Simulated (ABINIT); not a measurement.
# Barium (Im-3m): electron-phonon coupling

How strong is the electron-phonon coupling in Barium (Im-3m)?

Program: ABINIT 10.8.3. Level of theory: DFT LDA, scalar-relativistic, plane waves, PseudoDojo norm-conserving pseudopotentials. Results are calculated unless marked as measured.

Report form: the programs' logs are mostly left out.

The database entry behind the starting cell differs from later determinations by our own check (0.1 to 0.3 % short, probably kX units), so it need not match the best structure at ambient conditions.

### Step 1. Set-up

Symmetry: Im-3m, No. 229, cubic system. The conventional cell has a = 5.013 Å, b = 5.013 Å, c = 5.013 Å, α = 90.00°, β = 90.00°, γ = 90.00°. Ba has 8 Ba at 4.34 Å nearest.

### Step 2. A first look

A first run with smearing and empty bands tells whether the crystal has a gap, which decides between fixed occupations and smearing later on.

probe.abi reads:

```
# ground state
tolvrs 1.0d-08
prtden 1
prtwf 1

# basis, mesh and filling
ecut 21.5
ngkpt 6 6 6
nshiftk 1
shiftk 0.0 0.0 0.0
istwfk *1
occopt 7
tsmear 0.005
nband 11
nstep 100
diemac 9.0
prtebands 0
prtgsr 0

# cell and atoms
acell 3*1.0 Angstrom
rprim 
    -2.5065 2.5065 2.5065
    2.5065 -2.5065 2.5065
    2.5065 2.5065 -2.5065
ntypat 1
znucl 56
natom 1
typat 1
xred 
    0.0 0.0 0.0
pp_dirpath "./pseudo"
pseudos "Ba.upf"
```

Command:

```bash
OMP_NUM_THREADS=1 mpirun -n 4 abinit probe.abi > probe.log
```

Elapsed: 3.7 s, on 4 MPI ranks of Intel Xeon Platinum 8559C (Emerald Rapids), shared host; 14 s of CPU time.

Numbers from this step:

```yaml
volume_per_atom: 62.99 Å³
pressure: -1.182 GPa
gap_on_the_k_mesh: 0 eV
```

No gap opens on this mesh, so smearing is kept; the printed pressure holds the stress of the finite basis too.

### Step 3. Relaxing the cell and atoms

The harmonic expansion needs vanishing forces, and a free crystal bears no stress, so cell and atoms are brought to rest. Stress is more sensitive to the basis than forces are: the last 3 Ha under the cutoff are smoothed with ecutsm, and the cutoff is raised above that of the later runs.

relax.abi reads:

```
# relaxation
ionmov 2
optcell 2
dilatmx 1.08
ntime 40
tolmxf 1.0d-05
tolvrs 1.0d-14
prtwf 0
prtden 0
chksymtnons 0

# basis, mesh and filling
ecut 28.0
ecutsm 3.0
ngkpt 8 8 8
nshiftk 1
shiftk 0.0 0.0 0.0
istwfk *1
occopt 7
tsmear 0.01
nband 11
nstep 100
diemac 1000000.0
prtebands 0
prtgsr 0

# cell and atoms
acell 3*1.0 Angstrom
rprim 
    -2.5065 2.5065 2.5065
    2.5065 -2.5065 2.5065
    2.5065 2.5065 -2.5065
ntypat 1
znucl 56
natom 1
typat 1
xred 
    0.0 0.0 0.0
pp_dirpath "./pseudo"
pseudos "Ba.upf"
```

Command:

```bash
OMP_NUM_THREADS=1 mpirun -n 4 abinit relax.abi > relax.log
```

Run time: 45 s. Hardware: 4 MPI ranks.

Relaxation path:

```
step  energy less that of the first step (eV)  largest force (eV/Å)  volume (Å³)
   1                                   0.0000                0.0000        62.99
   2                                  -0.0019                0.0000        62.75
   3                                  -0.0372                0.0000        53.36
   4                                  -0.0377                0.0000        54.32
   5                                  -0.0377                0.0000        54.24
```

```
conventional cell, symmetrised  before  after   change
                         a (Å)   5.013  4.769   -4.9 %
                         b (Å)   5.013  4.769   -4.9 %
                         c (Å)   5.013  4.769   -4.9 %
              volume (Å³/atom)   62.99  54.24  -13.9 %
```

Final coordinates:

```
Ba
1.0
    -2.38461    2.38461    2.38461
     2.38461   -2.38461    2.38461
     2.38461    2.38461   -2.38461
Ba
1
Direct
  0.00000 0.00000 0.00000
```

This step gave:

- volume per atom: 54.24 Å³
- pressure: -1.39e-4 GPa

The volume changes by -13.9 % in this run and stands -13.9 % from the first cell.

### Step 4. Ground state

First-order wavefunctions inherit every error of the ground state, hence the very tight tolvrs. Smearing stays on, as the first look found no gap above 0.3 eV.

gs.abi reads:

```
# ground state
tolvrs 1.0d-16
prtden 1
prtwf 1

# basis, mesh and filling
ecut 21.5
ngkpt 8 8 8
nshiftk 1
shiftk 0.0 0.0 0.0
istwfk *1
occopt 7
tsmear 0.01
nband 11
nstep 100
diemac 1000000.0
prtebands 0
prtgsr 0

# cell and atoms
acell 3*1.0 Angstrom
rprim 
    -2.384610702 2.384610702 2.384610702
    2.384610702 -2.384610702 2.384610702
    2.384610702 2.384610702 -2.384610702
ntypat 1
znucl 56
natom 1
typat 1
xred 
    0.0 0.0 0.0
pp_dirpath "./pseudo"
pseudos "Ba.upf"
```

Command:

```bash
OMP_NUM_THREADS=1 mpirun -n 4 abinit gs.abi > gs.log
```

Run time: 5.9 s. Hardware: 4 MPI ranks; 23 s of CPU time.

This step gave:

| Item | Value |
| --- | --- |
| pressure | -0.01026 GPa |

The cell stands at -0.010 GPa, close enough for phonons.

### Step 5. Linear response at Γ

At q = 0 one unit cell holds all displacements. The response is solved for single atoms along the cell's directions, and symmetry skips those that follow from others. The crystal is treated as a metal, which screens a static field, so no field response is asked.

dfpt_gamma.abi reads:

```

# common to the responses
getwfk_filepath "gso_WFK"
kptopt 2
nqpt 1
qpt 0.0 0.0 0.0
asr 0
chneut 0

# displacements
rfphon 1
rfatpol 1 1
rfdir 1 1 1
tolvrs 1.0d-10
prtwf 0
prtpot 1

# basis, mesh and filling
ecut 21.5
ngkpt 8 8 8
nshiftk 1
shiftk 0.0 0.0 0.0
istwfk *1
occopt 7
tsmear 0.01
nband 11
nstep 100
diemac 1000000.0
prtebands 0
prtgsr 0

# cell and atoms
acell 3*1.0 Angstrom
rprim 
    -2.384610702 2.384610702 2.384610702
    2.384610702 -2.384610702 2.384610702
    2.384610702 2.384610702 -2.384610702
ntypat 1
znucl 56
natom 1
typat 1
xred 
    0.0 0.0 0.0
pp_dirpath "./pseudo"
pseudos "Ba.upf"
```

Command:

```bash
OMP_NUM_THREADS=1 mpirun -n 4 abinit dfpt_gamma.abi > dfpt_gamma.log
```

Wall time 8.6 s (4 MPI ranks); 33 s of CPU time.

With one atom there are acoustic modes alone, which should vanish; they come out at 1.15 cm⁻¹ in size, the error that the sum rule removes later.

### Step 6. Phonons on a q mesh

Linear response treats each wavevector of the 4×4×4 mesh in the unit cell; the first-order potentials are kept for the electron-phonon matrix elements.

dfpt_q.abi reads:

```
ndtset 7

# wavevectors
qpt1 0.25 0.0 0.0
qpt2 0.5 0.0 0.0
qpt3 0.25 0.25 0.0
qpt4 0.25 0.25 0.25
qpt5 -0.25 0.25 0.25
qpt6 0.5 0.5 0.25
qpt7 0.5 0.5 0.5

# displacements
getwfk_filepath "gso_WFK"
getwfq_filepath "gso_WFK"
kptopt 3
nqpt 1
rfphon 1
rfatpol 1 1
rfdir 1 1 1
tolvrs 1.0d-10
prtwf 0
prtpot 1

# basis, mesh and filling
ecut 21.5
ngkpt 8 8 8
nshiftk 1
shiftk 0.0 0.0 0.0
istwfk *1
occopt 7
tsmear 0.01
nband 11
nstep 100
diemac 1000000.0
prtebands 0
prtgsr 0

# cell and atoms
acell 3*1.0 Angstrom
rprim 
    -2.384610702 2.384610702 2.384610702
    2.384610702 -2.384610702 2.384610702
    2.384610702 2.384610702 -2.384610702
ntypat 1
znucl 56
natom 1
typat 1
xred 
    0.0 0.0 0.0
pp_dirpath "./pseudo"
pseudos "Ba.upf"
```

Command:

```bash
OMP_NUM_THREADS=1 mpirun -n 4 abinit dfpt_q.abi > dfpt_q.log
```

The job ended after 11 min (4 MPI ranks).

Numbers from this step:

- lowest mode on the q mesh (acoustic ones at the zone centre apart): 17.9 cm⁻¹

Frequencies (cm⁻¹) before the sum rule at the irreducible wavevectors but Γ, which is solved apart; negative means imaginary. Frequencies by wavevector:

```
  q (fractions)  star  mode 1  mode 2  mode 3
       0.25 0 0    12    17.9   36.88   54.91
        0.5 0 0     6   23.44   52.37   83.17
    0.25 0.25 0    24   36.43   56.82   73.83
 0.25 0.25 0.25     2   61.92   61.92   61.92
-0.25 0.25 0.25     6   51.36   52.35   52.35
   0.5 0.5 0.25    12   46.89   63.62   78.01
    0.5 0.5 0.5     1   75.26   75.26   75.26
```

### Step 7. Interpolated phonon bands

anaddb transforms the dynamical matrices to force constants and back along the path; points of the mesh come back as solved, but for the sum rule and, in polar crystals, the LO-TO term at Γ; the rest is interpolation.

anaddb.abi reads:

```
ddb_filepath "all_DDB"
output_file "anaddb.abo"
outdata_prefix "anaddb"
ifcflag 1
ngqpt 4 4 4
nqshft 1
q1shft 0.0 0.0 0.0
asr 1
chneut 0
dipdip 0
dipquad 0
quadquad 0
enunit 0
eivec 0
nph1l 62
qph1l 
    0.0 0.0 0.0 1.0
    0.05 -0.05 0.05 1.0
    0.1 -0.1 0.1 1.0
    0.15 -0.15 0.15 1.0
    0.2 -0.2 0.2 1.0
    0.25 -0.25 0.25 1.0
    0.3 -0.3 0.3 1.0
    0.35 -0.35 0.35 1.0
    0.4 -0.4 0.4 1.0
    0.45 -0.45 0.45 1.0
    0.5 -0.5 0.5 1.0
    0.45 -0.45 0.5 1.0
    0.4 -0.4 0.5 1.0
    0.35 -0.35 0.5 1.0
    0.3 -0.3 0.5 1.0
    0.25 -0.25 0.5 1.0
    0.2 -0.2 0.5 1.0
    0.15 -0.15 0.5 1.0
    0.1 -0.1 0.5 1.0
    0.05 -0.05 0.5 1.0
    0.0 0.0 0.5 1.0
    0.0 0.0 0.45 1.0
    0.0 0.0 0.4 1.0
    0.0 0.0 0.35 1.0
    0.0 0.0 0.3 1.0
    0.0 0.0 0.25 1.0
    0.0 0.0 0.2 1.0
    0.0 0.0 0.15 1.0
    0.0 0.0 0.1 1.0
    0.0 0.0 0.05 1.0
    0.0 0.0 0.0 1.0
    0.025 0.025 0.025 1.0
    0.05 0.05 0.05 1.0
    0.075 0.075 0.075 1.0
    0.1 0.1 0.1 1.0
    0.125 0.125 0.125 1.0
    0.15 0.15 0.15 1.0
    0.175 0.175 0.175 1.0
    0.2 0.2 0.2 1.0
    0.225 0.225 0.225 1.0
    0.25 0.25 0.25 1.0
    0.275 0.175 0.275 1.0
    0.3 0.1 0.3 1.0
    0.325 0.025 0.325 1.0
    0.35 -0.05 0.35 1.0
    0.375 -0.125 0.375 1.0
    0.4 -0.2 0.4 1.0
    0.425 -0.275 0.425 1.0
    0.45 -0.35 0.45 1.0
    0.475 -0.425 0.475 1.0
    0.5 -0.5 0.5 1.0
    0.25 0.25 0.25 1.0
    0.225 0.225 0.275 1.0
    0.2 0.2 0.3 1.0
    0.175 0.175 0.325 1.0
    0.15 0.15 0.35 1.0
    0.125 0.125 0.375 1.0
    0.1 0.1 0.4 1.0
    0.075 0.075 0.425 1.0
    0.05 0.05 0.45 1.0
    0.025 0.025 0.475 1.0
    0.0 0.0 0.5 1.0
```

mrgddb.in reads:

```
all_DDB
merged
8
dfpt_gammao_DDB
dfpt_qo_DS1_DDB
dfpt_qo_DS2_DDB
dfpt_qo_DS3_DDB
dfpt_qo_DS4_DDB
dfpt_qo_DS5_DDB
dfpt_qo_DS6_DDB
dfpt_qo_DS7_DDB
```

Command:

```bash
mrgddb < mrgddb.in > mrgddb.log
OMP_NUM_THREADS=1 anaddb anaddb.abi > anaddb.log
```

Run time: 0.88 s. Hardware: 1 thread.

Numbers from this step:

* lowest frequency on the path: 0 cm⁻¹

Anaddb. Phonon branches along the path, in cm⁻¹:

```
    point  branch 1  branch 2  branch 3
        Γ         0         0         0
  halfway        51        52        52
        H        75        75        75
  halfway        47        64        78
        N        24        52        83
  halfway        18        37        55
        Γ         0         0         0
  halfway        36        36        64
        P        62        62        62
  halfway        40        71        71
        H        75        75        75
jump to P        62        62        62
  halfway        42        58        76
        N        24        52        83
```

All branches are real along the path.

### Step 8. Density of states

Sums over the zone need many more wavevectors than were solved, so the interpolation is sampled on a dense mesh.

anaddb.abi reads:

```
ddb_filepath "all_DDB"
output_file "anaddb.abo"
outdata_prefix "anaddb"
ifcflag 1
ngqpt 4 4 4
nqshft 1
q1shft 0.0 0.0 0.0
asr 1
chneut 0
dipdip 0
dipquad 0
quadquad 0
prtdos 2
ng2qpt 13 13 13
dosdeltae 4.5563e-06
ntemper 11
temperinc 100.0
tempermin 0.0
```

Command:

```bash
OMP_NUM_THREADS=1 anaddb anaddb.abi > anaddb.log
```

Run time: 0.87 s. Hardware: 1 thread.

Read from the output:

```yaml
share_of_modes_beyond_3i_cm_minus1_on_the_dense_interpolated_mesh: 0
zero_point_energy_per_atom: 9.8 meV
heat_capacity_at_300_k: 24.80 J/(mol atoms K)
vibrational_entropy_at_300_k: 61.01 J/(mol atoms K)
```

The phonon density of states has structure finer than the step of the table below, so its rows give means over 5 cm⁻¹, whole bins alone (the curve runs from -30 to 113 cm⁻¹). Peaks (cm⁻¹: height): 38.0: 0.0553, 53.0: 0.0619, 75.0: 0.125.

Tetrahedra. Table of phonon density of states by wavenumber; means over each step:

```
wavenumber (cm⁻¹)  phonon density of states (1/cm⁻¹/cell)
               -5                                       0
                0                                  2.2e-5
                5                                  4.6e-4
               10                                 0.00180
               15                                 0.00563
               20                                  0.0131
               25                                  0.0322
               30                                  0.0432
               35                                  0.0508
               40                                  0.0468
               45                                  0.0399
               50                                  0.0461
               55                                  0.0600
               60                                  0.0554
               65                                  0.0424
               70                                  0.0492
               75                                  0.0851
               80                                  0.0263
               85                                  5.6e-4
               90                                       0
```

Harmonic thermodynamic functions per atom, summed over the density of states scaled to three modes an atom; melting is ignored. Thermodynamic functions:

```
T (K)  F_vib (meV/atom)  S (J/mol-atom/K)  C_V (J/mol-atom/K)
    0               9.8                 0                   0
   50              5.85             18.69               20.42
  100             -8.22             34.18               23.67
  200             -53.3             50.99               24.61
  300            -111.7             61.01                24.8
  400            -178.8             68.15               24.86
  500            -252.4              73.7               24.89
  600            -331.2             78.25               24.91
  700            -414.4             82.08               24.92
  800            -501.2             85.41               24.92
  900            -591.3             88.35               24.93
 1000            -684.2             90.97               24.93
```

At 300 K the heat capacity has reached 99 % of the Dulong-Petit value.

### Step 9. Levels on a dense mesh

The coupling is a sum over pairs of states at the Fermi level and needs a much denser mesh than the density does.

nscf.abi reads:

```
# bands on a dense mesh
iscf -2
getden_filepath "gso_DEN"
tolwfr 1.0d-16
nbdbuf 2
prtwf 1

# basis, mesh and filling
ecut 21.5
ngkpt 16 16 16
nshiftk 1
shiftk 0.0 0.0 0.0
istwfk *1
occopt 7
tsmear 0.01
nband 11
nstep 100
diemac 1000000.0
prtebands 0
prtgsr 0

# cell and atoms
acell 3*1.0 Angstrom
rprim 
    -2.384610702 2.384610702 2.384610702
    2.384610702 -2.384610702 2.384610702
    2.384610702 2.384610702 -2.384610702
ntypat 1
znucl 56
natom 1
typat 1
xred 
    0.0 0.0 0.0
pp_dirpath "./pseudo"
pseudos "Ba.upf"
```

Command:

```bash
OMP_NUM_THREADS=1 mpirun -n 4 abinit nscf.abi > nscf.log
```

Run time: 18 s. Hardware: 4 MPI ranks.

### Step 10. Coupling on the Fermi surface

The double-delta sum over the Fermi surface is done by tetrahedra, which need no width.

eph.abi reads:

```
# electron-phonon driver
optdriver 7
eph_task 1
getwfk_filepath "nscfo_WFK"
getddb_filepath "all_DDB"
getdvdb_filepath "all_DVDB"
ddb_ngqpt 4 4 4
eph_intmeth 2
eph_fsewin 0.15
symdynmat 0
dipdip 0
dipquad 0
quadquad 0
ph_ngqpt 12 12 12
ph_nqshift 1
ph_qshift 0.0 0.0 0.0
ph_intmeth 1
ph_smear 3.0 meV
ph_ndivsm 8
ph_nqpath 6
ph_qpath 
    0.0 0.0 0.0
    0.5 -0.5 0.5
    0.0 0.0 0.5
    0.0 0.0 0.0
    0.25 0.25 0.25
    0.5 -0.5 0.5
prtphdos 0

# basis, mesh and filling
ecut 21.5
ngkpt 16 16 16
nshiftk 1
shiftk 0.0 0.0 0.0
istwfk *1
occopt 7
tsmear 0.01
nband 11
nstep 100
diemac 1000000.0
prtebands 0
prtgsr 0

# cell and atoms
acell 3*1.0 Angstrom
rprim 
    -2.384610702 2.384610702 2.384610702
    2.384610702 -2.384610702 2.384610702
    2.384610702 2.384610702 -2.384610702
ntypat 1
znucl 56
natom 1
typat 1
xred 
    0.0 0.0 0.0
pp_dirpath "./pseudo"
pseudos "Ba.upf"
```

Command:

```bash
mrgdv merge all_DVDB dfpt_gammao_POT1 dfpt_qo_DS1_POT1 dfpt_qo_DS1_POT2 dfpt_qo_DS2_POT1 dfpt_qo_DS2_POT2 dfpt_qo_DS3_POT1 dfpt_qo_DS3_POT3 dfpt_qo_DS4_POT1 dfpt_qo_DS5_POT1 dfpt_qo_DS6_POT1 dfpt_qo_DS6_POT3 dfpt_qo_DS7_POT1
OMP_NUM_THREADS=1 mpirun -n 4 abinit eph.abi > eph.log
```

Elapsed: 43 s, on 4 MPI ranks; 2.9 min of CPU time.

Read from the output:

| Property | Result |
| --- | --- |
| electron-phonon coupling constant | 0.5994 |
| density of states at the Fermi level | 1.186 states/eV/cell |
| logarithmic mean frequency weighted by the coupling | 50.3 K |

Couplings of single modes at the solved wavevectors; frequencies and widths converted from Hartree. Mode couplings:

```
  q (fractions)  mode  frequency (cm⁻¹)  lambda  linewidth (GHz)
       0.25 0 0     1              17.9  0.1781             0.79
       0.25 0 0     2              36.9  0.0017             0.03
       0.25 0 0     3              54.9  0.0474             1.98
        0.5 0 0     1              23.5   2.773            21.15
        0.5 0 0     2              52.4  0.2505             9.52
        0.5 0 0     3              83.2   0.031             2.97
    0.25 0.25 0     1              36.5  0.1282             2.36
    0.25 0.25 0     2              56.8  0.0471              2.1
    0.25 0.25 0     3              73.8   0.057              4.3
 0.25 0.25 0.25     1              61.9  0.2885            15.32
 0.25 0.25 0.25     2              61.9  0.2879            15.29
 0.25 0.25 0.25     3              61.9  0.2924            15.53
-0.25 0.25 0.25     1              51.4  0.8541            31.22
-0.25 0.25 0.25     2              52.4  0.0903             3.43
-0.25 0.25 0.25     3              52.4  0.0903             3.43
   0.5 0.5 0.25     1              46.9  0.1702             5.18
   0.5 0.5 0.25     2              63.6  0.0252             1.41
   0.5 0.5 0.25     3                78  0.0211             1.78
    0.5 0.5 0.5     1              75.3  0.3697               29
    0.5 0.5 0.5     2              75.3  0.3701            29.04
    0.5 0.5 0.5     3              75.3  0.4499             35.3
```

ω_log is not in the output file: it is worked out here from the mode couplings with the weights of the stars. The run also writes an interpolated α²F; it is smeared by 3 meV, which distorts soft spectra, and is not used here.

λ sums to 0.60 on the q mesh, where the acoustic modes at Γ count as zero; the strongest single coupling, 2.8, is that of mode 1 at q = (0.5 0 0) (the Gaussian sums give totals of 0.36 and 0.51).

### Step 11. Electron-phonon sums

The same sum with Gaussians of 0.14 eV shows how far λ hangs on the way of summing.

eph.abi: that of step 10 with these lines changed.

```diff
@@ -7,3 +7,4 @@
 ddb_ngqpt 4 4 4
-eph_intmeth 2
+eph_intmeth 1
+eph_fsmear 0.005
 eph_fsewin 0.15
```

Command:

```bash
OMP_NUM_THREADS=1 mpirun -n 4 abinit eph.abi > eph.log
```

Elapsed: 98 s, on 4 MPI ranks.

This step gave:

```yaml
electron_phonon_coupling_constant: 0.3556
logarithmic_mean_frequency_weighted_by_the_coupling: 52.5 K
```

(Continued in part 2 of 2.)

[Host names and launcher messages were left out of these logs when they were recorded.]

[Logs are printed without paths, hosts, clocks, repeated set-up lines and the standing remarks that a program may print on its own settings, such as how far it seeks lower states.]

[Hosts, paths, dates, database ids (printed as entryN), source tags and the programs' standing remarks are cut or masked in the printed files.]
